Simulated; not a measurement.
# NiTe2 (P-3m1): Migdal–Eliashberg transition temperature, part 2 of 2

Wanted: λ, ω_log and Tc of NiTe2 (P-3m1). The cell shown first is a relaxed one, from steps not shown here.

DFT PBEsol, scalar-relativistic, plane waves, PAW.

So far, coupling constant λ: step 2 (electron–phonon run: q 3×3×2, k 6×6×4, scattering 12×12×8) 0.447.

## 3. Electron–phonon run: q 3×3×2, k 9×9×6, scattering 12×12×8

The next rung changes the k mesh of the density and its response.

input.yaml

```yaml
crystal:
  lattice:
    - [3.8360011794, 0.0, 0.0]
    - [-1.9180005897, 3.3220744703, 0.0]
    - [0.0, 0.0, 5.1331936517]
  atoms:
    - { symbol: Ni, position: [0.0, 0.0, 0.0] }
    - { symbol: Te, position: [0.3333333333, 0.6666666667, 0.2514715731] }
    - { symbol: Te, position: [0.6666666667, 0.3333333333, 0.7485284269] }
kpoints:
  mp_grid: { grid: [9, 9, 6] }
hamiltonian:
  xc: pbesol
scf:
  occupations: { method: methfessel_paxton, width: 0.2 }
output:
  eigenvalues: true
phonons:
  method: dfpt
  qmesh: [3, 3, 2]
  temperatures: { t_max: 1000, t_step: 50 }
  qpath:
    path:
      - [[0.0, 0.0, 0.0], [0.5, 0.0, 0.0], [0.33333333, 0.33333333, 0.0], [0.0, 0.0, 0.0], [0.0, 0.0, 0.5], [0.5, 0.0, 0.5], [0.33333333, 0.33333333, 0.5], [0.0, 0.0, 0.5]]
      - [[0.5, 0.0, 0.5], [0.5, 0.0, 0.0]]
      - [[0.33333333, 0.33333333, 0.5], [0.33333333, 0.33333333, 0.0]]
    npoints: 10
  electrical_resistivity:
    mesh: [12, 12, 8]
    temperatures: [20.0, 50.0, 80.0, 100.0, 150.0, 200.0, 273.0, 300.0, 400.0, 500.0, 600.0, 800.0]
  superconductivity: { mesh: [12, 12, 8] }
```

The mesh is denser.

Run with:

```sh
$ dft run input.yaml --threads 8 --pin off --max-ram 16384MiB --backend cpu --events-out ev --progress --plain --runs-dir out
```

Numbers of over 12 decimals in the logs are rounded to 6 here.

What it wrote:

```text
[...]
Crystal: 3 atoms, lattice volume = 65.415 Å³
Basis set: ecut = 420 eV, 1277 PW (Γ), exchange–correlation on 54×54×72 points (8 copies of the dense FFT grid, shifted against one another)
Bands: 30, of which v1, the nominal top of the filled ones, is band 25 counted from 1 (24 counted from 0)
Symmetry: 12 space group operations
k-points: 62 of 486
[...]
SCF iter   1: F=—  HF=-19608.789777 eV  |F-HF|=—  |Δ(HF+E_count)|=         —  Δρ=1.77e-2  dr2=1.45e-1  ethr=1.77e-3  ⟨swp⟩=5.5  Hψ=7391  notcnv=0
[...]
SCF iter  11: F=-19608.776802 eV  HF=-19608.776802 eV  |F-HF|=3.64e-12  |Δ(HF+E_count)|=    0.00e0  S|Δr|=    0.00e0  Δρ=1.01e-7  dr2=4.36e-12  ethr=1.00e-12  ⟨swp⟩=6.2  Hψ=10125  notcnv=0
SCF 1 converged in 11 iterations: F = -19608.776802 eV  dr2 = 4.36e-12
[...]
SCF iter   4: F=-19608.776802 eV  HF=-19608.776802 eV  |F-HF|=0.00e0  |Δ(HF+E_count)|=  1.46e-11  S|Δr|=    0.00e0  Δρ=6.65e-8  dr2=3.28e-12  ethr=1.00e-12  ⟨swp⟩=4.5  Hψ=5525  notcnv=0
SCF 2 converged in 4 iterations: F = -19608.776802 eV  dr2 = 3.28e-12
[...]
NSCF: frozen V_eff on 62 k-points
[...]
SCF iter   1: F=—  HF=-19608.789777 eV  |F-HF|=—  |Δ(HF+E_count)|=         —  Δρ=1.77e-2  dr2=1.45e-1  ethr=1.77e-3  ⟨swp⟩=5.5  Hψ=7391  notcnv=0
[...]
SCF iter  11: F=-19608.776802 eV  HF=-19608.776802 eV  |F-HF|=7.28e-12  |Δ(HF+E_count)|=    0.00e0  S|Δr|=    0.00e0  Δρ=1.01e-7  dr2=4.36e-12  ethr=1.00e-12  ⟨swp⟩=2.2  Hψ=5865  notcnv=0
SCF 3 converged in 11 iterations: F = -19608.776802 eV  dr2 = 4.36e-12
[...]
SCF converged after 11 iterations
[...]
Free energy (F): -19608.776802 eV
[...]
Internal energy: -19608.777032 eV  (E = F + TS)
E sigma→0 (E₀):  -19608.776860 eV
Entropy (-TS):   0.000229 eV (0.076 meV/atom)
Fermi energy:    12.966016 eV
[...]
--- Band table (eV; the first three rows and the last of 62) ---
  k-point 0: bands = [... 21 lower, 11.2237, 13.1952, 13.1952, 13.8104, 13.8104, 15.4878, 16.2811, 18.4397, ... 1 higher]
  k-point 1: bands = [... 21 lower, 11.2282, 12.9737, 12.9737, 14.0784, 14.0784, 14.7646, 16.4710, 18.6870, ... 1 higher]
  k-point 2: bands = [... 21 lower, 11.2316, 12.6921, 12.6921, 13.2954, 14.4701, 14.4701, 17.0216, 18.4532, ... 1 higher]
  k-point 61: bands = [... 21 lower, 10.3583, 10.8609, 11.1397, 11.1397, 15.2951, 15.2951, 20.0375, 20.0375, ... 1 higher]
[...]
ASR residual: 5.463e-5 → 0.000e0 eV/Å²; symmetrization residual: 1.125e-7 eV/Å²
  ASR residual per site (eV/Å²): 5.46e-5 4.71e-5 4.71e-5
  Γ frequencies (cm⁻¹): 0.00 0.00 0.00 89.47 89.47 144.66 210.42 225.23 225.23
--- Phonons (arbitrary-q DFPT): 6 irreducible q on the 3×3×2 mesh ---
[...]
interpolated dispersion: 93 rows × 9 modes
[...]
--- Electrical resistivity: potentials and phonons of a 3×3×2 supercell ---
[...]
at the Fermi level of each mesh (of a tensor a third of its trace):
[...]
12×12×8                     0.8041              5.4478    0.4462    0.4610          11.406
          6×6×4                     0.6448              5.2106    0.3664    0.3643          11.609
  resistivity on the deck's mesh, µΩ·cm:
[...]
20.00     8.5878e-2              no     8.8250e-2     8.8250e-2     8.1133e-2       1.4052e-1         9.4677e-2
     50.00      1.4184e0              no      1.4366e0      1.4366e0      1.3820e0        1.6892e0          1.4394e0
     80.00      3.4379e0              no      3.4683e0      3.4683e0      3.3770e0        3.7662e0          3.4391e0
    100.00      4.8172e0              no      4.8537e0      4.8537e0      4.7441e0        5.1701e0          4.7997e0
    150.00      8.1708e0              no      8.2209e0      8.2209e0      8.0706e0        8.6066e0          8.1068e0
    200.00      1.1403e1              no      1.1466e1      1.1466e1      1.1278e1        1.1949e1          1.1297e1
    273.00      1.5999e1              no      1.6077e1      1.6077e1      1.5843e1        1.6726e1          1.5838e1
    300.00      1.7674e1              no      1.7757e1      1.7757e1      1.7507e1        1.8470e1          1.7493e1
    400.00      2.3784e1              no      2.3881e1      2.3881e1      2.3590e1        2.4850e1          2.3535e1
    500.00      2.9782e1              no      2.9886e1      2.9886e1      2.9575e1        3.1130e1          2.9467e1
    600.00      3.5696e1              no      3.5799e1      3.5799e1      3.5490e1        3.7338e1          3.5320e1
    800.00      4.7390e1              no      4.7474e1      4.7474e1      4.7223e1        4.9662e1          4.6894e1
[...]
vibrations of 18 cells: unjudged by the run; compare a larger repeat
[...]
--- Superconductivity: potentials and phonons of a 3×3×2 supercell ---
           mesh         λ    ħω_log (meV)  μ* declared at (meV)
        12×12×8    0.4462          11.406               13.862
          6×6×4    0.3664          11.609               14.070
  λ by the species' shares of the modes' patterns: Ni 0.0734, Te 0.3728
[...]
0.08      1.393         1.422         1.295         1.295         1.521         1.525          1.524
      0.10      0.981         1.000         0.885         0.886         1.093         1.095          1.095
      0.12      0.650         0.662         0.572         0.572         0.755         0.756          0.756
      0.13      0.515         0.523         0.447         0.448         0.617         0.618          0.618
      0.14      0.398         0.405         0.343         0.343         0.498         0.499          0.499
      0.16      0.220         0.223         0.188         0.188         0.312         0.312          0.312
      0.20      0.042         0.042    none_found    none_found         0.101         0.101          0.101
  none_found: no transition down to 0.1 K
[...]
vibrations of 18 cells: unjudged by the run; compare a larger repeat
[...]
```

Run time: 8 min. Hardware: 8 threads of Arm Neoverse V1, shared host; peak memory 4.3 GiB.

Numbers from this step:

```yaml
zero_point_energy: 0.07592 eV/cell
highest_frequency_solved_or_plainly_interpolated: 226.1 cm⁻¹
resistivity_at_300_k: 17.67 μΩ cm, mean of the axes
coupling_constant_lambda: 0.4462
density_of_states_at_the_fermi_level: 0.8041 states/eV a spin and cell
log_mean_phonon_energy_omega_log: 11.41 meV
transport_coupling_constant_lambda_tr: 0.4601, 0.4601, 0.4626 (xx, yy, zz)
drude_plasma_energy: 5.414, 5.414, 5.514 eV (xx, yy, zz)
resistivity_times_mean_free_path: 12.62, 12.62, 11.41 × 10⁻¹⁶ Ω m² (xx, yy, zz)
```

An empty cell: under 1 mK by a formula, or no transition down to the floor of the Eliashberg search. Transition temperatures:

```
  μ*  McMillan Tc (K)  Allen–Dynes Tc (K)  isotropic Fermi-surface Tc (K)  isotropic full bandwidth Tc (K)  anisotropic Fermi-surface Tc (K)  anisotropic full bandwidth Tc (K)  anisotropic narrow window Tc (K)
0.08             1.39                1.42                            1.29                             1.29                              1.52                               1.52                              1.52
 0.1            0.981                   1                           0.885                            0.886                              1.09                                1.1                               1.1
0.12             0.65               0.662                           0.572                            0.572                             0.755                              0.756                             0.756
0.13            0.515               0.523                           0.447                            0.448                             0.617                              0.618                             0.618
0.14            0.398               0.405                           0.343                            0.343                             0.498                              0.499                             0.499
0.16             0.22               0.223                           0.188                            0.188                             0.312                              0.312                             0.312
 0.2           0.0417              0.0422                               -                                -                             0.101                              0.101                             0.101
```

The Eliashberg function α²F has structure finer than the step of the table below, so its rows give means over 0.5 meV, whole bins alone (the curve runs from 0.11 to 28.0 meV). Peaks (meV: height): α²F 11.09: 0.498, 11.97: 0.514, 14.61: 0.357, 17.02: 0.298, 24.93: 0.376, 27.57: 0.462; α²F tr 11.09: 0.508, 11.97: 0.559, 14.61: 0.358, 17.02: 0.317, 24.93: 0.412, 27.57: 0.499.

Eliashberg function α²F against phonon energy; means over each step:

```
phonon energy (meV)      α²F   α²F tr
                0.5        0        0
                1.0   1.2e-4   1.1e-4
                1.5   6.7e-4   4.3e-4
                2.0  0.00230  0.00153
                2.5  0.00443  0.00318
                3.0  0.00650  0.00532
                3.5  0.00949  0.00848
                4.0   0.0137   0.0130
                4.5   0.0197   0.0199
                5.0   0.0264   0.0271
                5.5   0.0334   0.0341
                6.0   0.0419   0.0427
                6.5   0.0568   0.0588
                7.0   0.0796   0.0844
                7.5   0.0949    0.100
                8.0    0.117    0.120
                8.5    0.136    0.137
                9.0    0.145    0.145
                9.5    0.153    0.155
               10.0    0.170    0.181
               10.5    0.225    0.226
               11.0    0.400    0.388
               11.5    0.381    0.389
               12.0    0.444    0.479
               12.5    0.281    0.309
               13.0    0.184    0.204
               13.5    0.106    0.107
               14.0    0.137    0.138
               14.5    0.276    0.278
               15.0    0.194    0.189
               15.5   0.0796   0.0730
               16.0   0.0404   0.0350
               16.5   0.0289   0.0332
               17.0    0.218    0.236
               17.5    0.165    0.176
               18.0   0.0641   0.0630
               18.5   0.0260   0.0229
               19.0   0.0154   0.0108
               19.5   6.7e-4   4.0e-4
               20.0        0        0
               20.5        0        0
               21.0        0        0
               21.5        0        0
               22.0        0        0
               22.5        0        0
               23.0        0        0
               23.5        0        0
               24.0        0        0
               24.5   0.0823   0.0965
               25.0    0.272    0.306
               25.5   0.0990    0.113
               26.0   0.0107   0.0129
               26.5   0.0183   0.0220
               27.0    0.305    0.349
               27.5    0.399    0.431
```

The Eliashberg function α²F has structure finer than the step of the table below, so its rows give means over 0.5 meV, whole bins alone (the curve runs from 0.11 to 28.0 meV). Peaks (meV: height): α²F 11.09: 0.498, 11.97: 0.514, 14.61: 0.357, 17.02: 0.298, 24.93: 0.376, 27.57: 0.462; Ni 24.93: 0.312, 27.57: 0.402; Te 11.09: 0.480, 11.97: 0.496, 14.61: 0.335, 17.02: 0.297, 24.93: 0.0642, 27.35: 0.0621.

Eliashberg function α²F against phonon energy; means over each step:

```
phonon energy (meV)      α²F       Ni       Te
                0.5        0        0        0
                1.0   1.2e-4   4.2e-6   1.1e-4
                1.5   6.7e-4   1.0e-4   5.6e-4
                2.0  0.00230   4.2e-4  0.00189
                2.5  0.00443   8.0e-4  0.00363
                3.0  0.00650  0.00116  0.00533
                3.5  0.00949  0.00166  0.00779
                4.0   0.0137  0.00241   0.0113
                4.5   0.0197  0.00342   0.0162
                5.0   0.0264  0.00456   0.0218
                5.5   0.0334  0.00568   0.0278
                6.0   0.0419  0.00699   0.0349
                6.5   0.0568  0.00934   0.0474
                7.0   0.0796   0.0129   0.0667
                7.5   0.0949   0.0151   0.0798
                8.0    0.117   0.0184   0.0982
                8.5    0.136   0.0210    0.115
                9.0    0.145   0.0216    0.123
                9.5    0.153   0.0215    0.131
               10.0    0.170   0.0215    0.149
               10.5    0.225   0.0185    0.206
               11.0    0.400   0.0164    0.383
               11.5    0.381   0.0110    0.370
               12.0    0.444   0.0138    0.430
               12.5    0.281  0.00606    0.275
               13.0    0.184  0.00597    0.178
               13.5    0.106  0.00425    0.102
               14.0    0.137  0.00663    0.130
               14.5    0.276   0.0165    0.259
               15.0    0.194   0.0122    0.181
               15.5   0.0796  0.00565   0.0740
               16.0   0.0404  0.00290   0.0375
               16.5   0.0289   3.8e-4   0.0285
               17.0    0.218   5.5e-4    0.217
               17.5    0.165   5.6e-4    0.164
               18.0   0.0641   1.7e-4   0.0640
               18.5   0.0260   9.3e-6   0.0260
               19.0   0.0154        0   0.0154
               19.5   6.7e-4        0   6.7e-4
               20.0        0        0        0
               20.5        0        0        0
               21.0        0        0        0
               21.5        0        0        0
               22.0        0        0        0
               22.5        0        0        0
               23.0        0        0        0
               23.5        0        0        0
               24.0        0        0        0
               24.5   0.0823   0.0682   0.0142
               25.0    0.272    0.226   0.0461
               25.5   0.0990   0.0823   0.0167
               26.0   0.0107  0.00884  0.00188
               26.5   0.0183   0.0161  0.00214
               27.0    0.305    0.267   0.0375
               27.5    0.399    0.345   0.0533
```

Anisotropic full-bandwidth solution, weighted at the Fermi level. Gaps:

```
 mu*  T (K)  mean gap (meV)  5 % (meV)  95 % (meV)  mean Z
 0.1  0.274           0.154      0.103       0.204    1.45
 0.1  0.548           0.146     0.0973       0.194    1.45
 0.1  0.822           0.117     0.0779       0.155    1.45
 0.1  0.986          0.0785     0.0525       0.104    1.45
0.13  0.154          0.0843     0.0521       0.117    1.45
0.13  0.309          0.0796     0.0492        0.11    1.45
0.13  0.463          0.0635     0.0393      0.0879    1.45
0.13  0.556          0.0427     0.0264      0.0591    1.45
0.16  0.078           0.041     0.0225      0.0595    1.45
0.16  0.156          0.0386      0.021      0.0559    1.45
0.16  0.234          0.0307     0.0166      0.0445    1.45
0.16  0.281          0.0206     0.0111      0.0298    1.45
```

Table of dTc/da2F by phonon energy:

```
phonon energy (meV)  dTc/da2F (K/meV)
                  1                 -
                  2              3.84
                  3              3.06
                  4              2.55
                  5              2.18
                  6              1.91
                  7              1.70
                  8              1.52
                  9              1.39
                 10              1.27
                 11              1.17
                 12              1.08
                 13             0.999
                 14             0.932
                 15             0.872
                 16             0.818
                 17             0.771
                 18             0.728
                 19             0.688
                 20             0.653
                 21             0.620
                 22             0.590
                 23             0.563
                 24             0.538
                 25             0.514
                 26             0.493
                 27             0.472
                 28             0.453
```

Share of the Fermi-level states against lambda of a state:

```
lambda of a state  share of the Fermi-level states
            0.249                            0.005
            0.271                            0.014
            0.293                           0.0055
            0.316                           0.0488
            0.338                           0.0774
            0.361                            0.109
            0.383                           0.0752
            0.406                           0.0752
            0.428                            0.103
            0.450                           0.0288
            0.473                           0.0979
            0.495                            0.140
            0.518                           0.0497
            0.540                           0.0234
            0.563                           0.0302
            0.585                           0.0843
            0.607                           0.0102
            0.630                           0.0112
            0.652                           1.0e-4
            0.675                           4.0e-4
            0.697                            0.011
            0.720                                0
            0.742                           6.0e-4
            0.764                                0
```

Against step 2 (now k-mesh 9×9×6), the coupling constant λ goes from 0.447 to 0.446 and the free energy moves by +4.1 meV an atom.

## 4. What came out

```
meshes                                 : q 3×3×2, k 9×9×6, scattering 12×12×8
coupling constant λ                    : 0.446
log mean phonon energy ħω_log          : 11.4 meV
Allen–Dynes Tc at μ* = 0.1             : 1 K
Allen–Dynes Tc at μ* = 0.13            : 0.523 K
anisotropic Eliashberg Tc at μ* = 0.1  : 1.1 K
anisotropic Eliashberg Tc at μ* = 0.13 : 0.618 K
```

**Reading.** In the last run (PBEsol, q 3×3×2, k 9×9×6, scattering 12×12×8), with λ = 0.45 and ħω_log = 11.4 meV, Tc at μ* = 0.13 is 0.52 K by McMillan's formula, 0.52 K by Allen and Dynes's and 0.62 K by the anisotropic Eliashberg equations. Raising μ* from 0.10 to 0.16 lowers the Allen–Dynes value from 1 to 0.22 K. The mean gap at a quarter of Tc gives 2Δ/k_B Tc = 3.17, against 3.53 in weak-coupling theory. The gap spreads from 0.052 to 0.12 meV over nine tenths of the Fermi surface. By the run's own test λ is not converged in the fine mesh: it moves by 18 % between the two finest. The run's transport test calls it not converged in the mesh; ρ(300 K) moves by 32 % in the component that moves most. The runs are not spin-polarised; where the real material orders magnetically, these values do not describe it. Over the runs, λ takes the values 0.447 and 0.446, in the order shown. μ* is a typed number, phonons are harmonic, and spin fluctuations are left out; at μ* = 0.13 McMillan's formula turns 1 % in λ into about 6.2 % in Tc.

[Logs are printed without paths, hosts, clocks, repeated set-up lines and the standing remarks that a program may print on its own settings, such as how far it seeks lower states.]

[Hosts, paths, dates, database ids (printed as entryN), source tags and the programs' standing remarks are cut or masked in the printed files.]
